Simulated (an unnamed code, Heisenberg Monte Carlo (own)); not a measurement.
# Two sublattices by hand: the ordering temperature of AlFe3

Given the couplings of AlFe3, at what temperature do the two kinds of site order in mean field, and which carries the larger order?

Program: the unnamed code. Level of theory: PBEsol; plane-wave spin-polarised DFT, collinear, PAW, exchange couplings from one run's states; PAW set soft_1. Results are calculated unless marked as measured.

In doubt: couplings from runs with rigid moments are approximate, which bears on exchange couplings and what follows from them.

**1. Starting point**

The structure is cubic, space group Fm-3m (No. 225). The conventional cell has a = 5.774 Å, b = 5.774 Å, c = 5.774 Å, α = 90.00°, β = 90.00°, γ = 90.00°. Al has 8 Fe at 2.50 Å nearest. Fe has 8 Fe at 2.50 Å nearest. Nearest to Fe lie 4 Al at 2.50 Å and 4 Fe at 2.50 Å. Farther neighbours are not listed.

**2. The couplings**

Input file input.yaml:

```yaml
crystal:
  lattice:
    - [0.0, 2.8871421494, 2.8871421494]
    - [2.8871421494, 0.0, 2.8871421494]
    - [2.8871421494, 2.8871421494, 0.0]
  atoms:
    - { symbol: Al, position: [0.0, 0.0, 0.0] }
    - { symbol: Fe, position: [0.5, 0.5, 0.5], spin: 2.4 }
    - { symbol: Fe, position: [0.25, 0.25, 0.25], spin: 1.9 }
    - { symbol: Fe, position: [0.75, 0.75, 0.75], spin: 1.9 }
magnetization:
  spin_polarized: true
kpoints:
  mp_grid: { grid: [12, 12, 12] }
  band_path:
    path:
      - [0.0, 0.0, 0.0]
      - [0.5, 0.0, 0.5]
      - [0.625, 0.25, 0.625]
      - [0.375, 0.375, 0.75]
      - [0.0, 0.0, 0.0]
      - [0.5, 0.5, 0.5]
      - [0.5, 0.25, 0.75]
    npoints: 11
hamiltonian:
  xc: pbesol
  pseudopotentials: { kind: paw, paw: { folder: soft_1 }, xc_functional: pbe }
scf:
  occupations: { method: fermi_dirac, width: 0.1 }
  lower_state_search: "off"
output:
  write_bands: true
  eigenstates:
    nscf_kmesh: { grid: [12, 12, 12] }
    top_band: c52
    exchange_couplings: { magnetic: [{ species: Fe }] }
checkpoint:
  read: ground.run
```

Started as:

```sh
$ dft run input.yaml --threads 4 --pin off --max-ram 8192MiB --backend cpu --events-out ev --progress --plain --runs-dir out
```

Numbers of over 12 decimals in the logs are rounded to 6 here.

The log of the run:

```text
[...]
k-point 0 ↑: bands = [... 22 lower, 14.4016, 14.5858, 14.5858, 14.5858, 14.9240, 14.9240, 20.9872, 20.9872, ... 5 higher]
  k-point 1 ↑: bands = [... 22 lower, 14.3900, 14.4918, 14.5232, 14.5232, 14.9412, 14.9412, 19.7879, 20.6392, ... 5 higher]
  k-point 2 ↑: bands = [... 22 lower, 14.3032, 14.3032, 14.4313, 14.4313, 14.9565, 14.9565, 18.3424, 20.2705, ... 5 higher]
  k-point 71 ↓: bands = [... 22 lower, 15.2841, 15.8404, 16.6974, 16.6974, 16.8064, 16.8277, 17.3939, 17.3978, ... 5 higher]
[key lines of the parts left out:]
SCF converged after 2 iterations
Magnetization: 6.0496 μB (28.5248 up, 22.4752 down)
Free energy (F): -13871.833733 eV
Fermi energy:    15.507573 eV
```

The job ended after 7.6 min (4 threads of Arm Neoverse V1, shared host; peak memory 1.8 GiB; 30 min of CPU time).

This run about the ferromagnetic state, at constrained moments, gave the couplings below, with E = −Σ J_ij e_i·e_j over ordered pairs of unit vectors. The magnetic atoms fall into two kinds: Fe(A) (Fe2) and Fe(B) (Fe3 and Fe4). For one atom of each kind the table lists the shells whose term z × |J| reaches 5 % of the larger total from either end (a cut chosen so that the result stays within 4 % of the full sum); s is +1 for parallel and −1 for opposed moments in this state.

| from | to | distance (Å) | z | s | J (meV) | z s J (meV) |
| --- | --- | --- | --- | --- | --- | --- |
| Fe(A) | Fe(B) | 2.50 | 8 | +1 | 24 | 192 |
| Fe(A) | Fe(B) | 6.29 | 24 | +1 | 0.664 | 15.9 |
| Fe(B) | Fe(A) | 2.50 | 4 | +1 | 24 | 96 |
| Fe(B) | Fe(A) | 6.29 | 12 | +1 | 0.664 | 7.97 |
| Fe(B) | Fe(B) | 2.89 | 6 | +1 | 7.92 | 47.5 |
| Fe(B) | Fe(B) | 4.08 | 12 | +1 | -1.18 | -14.2 |
| Fe(B) | Fe(B) | 5.00 | 4 | +1 | -3.18 | -12.7 |
| Fe(B) | Fe(B) | 5.00 | 4 | +1 | -2.87 | -11.5 |
| Fe(B) | Fe(B) | 5.77 | 6 | +1 | -1.86 | -11.2 |

**3. The molecular fields**

Let m_A and m_B be the thermal means along each atom's own direction. Each pair counts twice, so an atom of kind a feels h_a = 2 Σ_b M_ab m_b, with M_ab the sum of z s J from a to the atoms of kind b. For classical unit spins m_a ≈ h_a/(3 k_BT) near the transition, so order sets in where k_BT = (2/3) λ, with λ the largest eigenvalue of M.

| M (meV) | to Fe(A) | to Fe(B) |
| --- | --- | --- |
| from Fe(A) | 0 | 207.9 |
| from Fe(B) | 104.0 | -2 |

λ = (M_AA + M_BB)/2 + √[((M_AA − M_BB)/2)² + M_AB M_BA] = -1 + √[(1)² + 21619] = 146 meV, so T = 2 × 146.0 / (3 × 0.08617) = 1130 K. The program, with all shells, gives 1113 K.

**4. Outcome**

```json
{
  "largest eigenvalue of M": "146 meV",
  "mean-field temperature by hand": "1130 K",
  "mean-field temperature of the program": "1113 K"
}
```

What this shows: The 2 × 2 matrix gives a mean-field temperature of 1130 K, 1.5 % from the program's value. The eigenvector has m_B/m_A = 0.70: just below the transition Fe(A) carries the larger order. With fluctuations the other estimates are 599 K by Tyablikov, 741 K by Monte Carlo (own code), smoothed heat-capacity peak and 817 K by its susceptibility peak.

Caveats: On simple test lattices, Monte Carlo cells of this size put the heat-capacity peak about 5 % under the transition. In sibling runs with other settings (the kind of rotation and strain; 1 of 7 at rigid moments) the mean-field temperature, where this order stays the lowest by its couplings, runs from 728 to 1200 K. This exercise is set only for crystals whose listed pairs give the program's mean-field value within 4 %, so that agreement is no test of the method. Temperatures are for classical spins of fixed length. Moments collapsed or turned in other starts, so a Heisenberg model is a rough guide here. The cell is a computed entry of a database, at its computed volume; whether it is the phase that this substance takes at low temperature was not checked, so the results belong to this structure alone. The program's own search for lower states was off in the run that this rests on.

[Logs and program files are shortened in this print: banners, set-up blocks, solver, clock and traceback lines can be left out without a mark of their own.]

[Logs are printed without paths, hosts, clocks, repeated set-up lines and the standing remarks that a program may print on its own settings, such as how far it seeks lower states.]

[Hosts, paths, dates, database ids (printed as entryN), source tags and the programs' standing remarks are cut or masked in the printed files.]

[Where a cell is said to come from a database of computed structures, the database is the Materials Project.]
